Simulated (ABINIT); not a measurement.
A series of runs on WS2 (Tungstenite).

It takes space group R3m (No. 160, trigonal). Conventional cell: a = 3.158 Å, b = 3.158 Å, c = 18.490 Å, α = 90.00°, β = 90.00°, γ = 120.00°. Nearest to W lie 6 S at 2.39 Å. S has 3 W at 2.39 Å nearest. Nearest to S lie 3 W at 2.39 Å. Farther neighbours and most contacts between anions are not listed.

```xyz
3
Lattice="1.5790 0.9116 6.1633 -1.5790 0.9116 6.1633 0.0000 -1.8233 6.1633" Properties=species:S:1:pos:R:3 pbc="T T T"
W     0.0000    0.0000    0.0124
S     0.0000    0.0000    4.6244
S     0.0000    0.0000    7.7275
```

Geometry: measured (diffraction), ions relaxed with LDA. The runs that relaxed it are not among those shown. Spin-orbit coupling is left out unless a run names it.

Gaps on the mesh. One mesh (4×4×4), Godby-Needs plasmon pole, bands up to a fixed energy, so that their count changes with the cell; hydrostatic strain per length. The ions were relaxed in each strained cell. Program: ABINIT 10.8.3.

```csv
run,strain (%),LDA gap (eV),G0W0 gap (eV)
-2 %,-2,1.259,1.783
-1 %,-1,1.284,1.827
+0 %,0,1.305,1.863
+2 %,2,1.339,1.925
```

**Question.** Fit the last column against the strain by a parabola and predict the withheld run, +1 % (strain = 1). How good is the prediction?

A parabola y = a + b x + c x² by least squares on 4 rows; the slopes between neighbouring rows, +0.0440, +0.0360 and +0.0310 eV per %, show how far the series bends.

G0W0: 1.864 +0.0354 x −0.0024 x² eV, with an r.m.s. residual of 0.001 eV. It predicts 1.897 eV; the run gave 1.894 eV, a miss of −0.003 eV, 2 % of the range of the series. The prediction is good.

At zero strain the slopes are +20 (LDA) and +35 (G0W0) meV per %. A change of 1 % in length is 3 % in volume, so the volume deformation potential of this gap is 1.18 eV in G0W0.

Limits: not at the basis limit; no spin-orbit coupling.

Wall times in the study that this comes from, which may hold more runs than are used here (ABINIT, LDA, WS2, 3 atoms, cutoff 29 Ha), all on 8 MPI ranks of Arm Neoverse N1, shared host:

| run | k-mesh | bands | screening cutoff | frequencies | runs | wall time |
| --- | --- | --- | --- | --- | --- | --- |
| SCF | 8×8×8 | – | – | – | 5 | 78 to 90 s each |
| states at fixed density | 4×4×4 | 57 to 62 | – | – | 5 | 29 to 32 s each |
| screening | 4×4×4 | 53 to 58 | 3.9 Ha | plasmon pole | 5 | 93 s to 3.8 min each |
| G0W0 self-energy | 4×4×4 | 53 to 58 | 3.9 Ha | plasmon pole | 5 | 16 to 25 s each |

Each time is that of one step. Some steps read the files of earlier runs, which need not all be listed here.

[Paths, hosts, dates, memory and timing lines, banners, echoed tables and standing remarks are left out of the program output.]

[Logs are printed without paths, hosts, clocks, repeated set-up lines and the standing remarks that a program may print on its own settings, such as how far it seeks lower states.]

[Runs of the session that timed out or met a known fault of the program may be left out.]

[Hosts, paths, dates, database ids (printed as entryN), source tags and the programs' standing remarks are cut or masked in the printed files.]

[G0W0 gaps are taken among the corrected bands and points alone; a level outside them can change the order at an edge.]

[Where the unnamed code stands beside ABINIT at settings called matched, ABINIT's density can come from a denser mesh and the files from another edition; pairs whose starting gaps differed by over 0.03 eV were left out, so agreement reads better than it is.]
